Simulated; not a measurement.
Entries from a set of simulations; values are calculated unless marked as measured.

```cif
data_be
_symmetry_space_group_name_H-M 'Im-3m'
_symmetry_Int_Tables_number 229
_cell_length_a 2.4923
_cell_length_b 2.4923
_cell_length_c 2.4923
_cell_angle_alpha 90.000
_cell_angle_beta 90.000
_cell_angle_gamma 90.000
_cell_volume 15.48
loop_
_atom_site_label
_atom_site_type_symbol
_atom_site_symmetry_multiplicity
_atom_site_Wyckoff_symbol
_atom_site_fract_x
_atom_site_fract_y
_atom_site_fract_z
_atom_site_occupancy
Be1 Be 2 a 0.00000 0.00000 0.00000 1
_calc_subject 'Be (Im-3m, 1 atom in the cell): phonons and vibrational spectra'
_calc_method 'DFT PBEsol, scalar-relativistic, plane waves, PAW; PAW set soft_1'
_calc_program 'unnamed code'
_calc_settings 'cutoff 420 eV, 24×24×24 k-mesh, 6×6×6 q-mesh, Methfessel-Paxton occupations, smearing width 0.2 eV, PAW set soft 1'
_calc_cost '1 run, 2.5 min in all on 4 threads of Arm Neoverse V1, shared host (the runs of this entry)'
_calc_notes 'This is not the structure that Be takes at ambient pressure and room temperature (hexagonal, No. 194); it is a model or a phase of other conditions. The program’s warnings: eigensolver not converged and vibrations at or below zero. With no gap, or one that is small against the smearing, the frequencies hang on the k mesh and the smearing, most of all near Kohn anomalies. The PAW files were made for PBE and serve the other functionals too. A phonon run warned that its eigensolver left some bands unconverged in a pass. These are harmonic frequencies at zero temperature: anharmonic shifts, linewidths and thermal expansion are left out.'
_calc_space_group_within_0p01_a 'Im-3m'
_calc_volume_per_atom '7.74 Å³'
_calc_electronic_character 'no gap on this mesh'
_calc_lowest_mode_on_the_q_mesh_acoustic_modes_at_gamma_apart '-53.8 cm⁻¹'
_calc_highest_frequency_on_the_path_or_at_a_solved_wavevector '687 cm⁻¹'
_calc_imaginary_modes_on_the_6x6x6_q_mesh 'yes'
```

[Logs are printed without paths, hosts, clocks, repeated set-up lines and the standing remarks that a program may print on its own settings, such as how far it seeks lower states.]

[Hosts, paths, dates, database ids (printed as entryN), source tags and the programs' standing remarks are cut or masked in the printed files.]
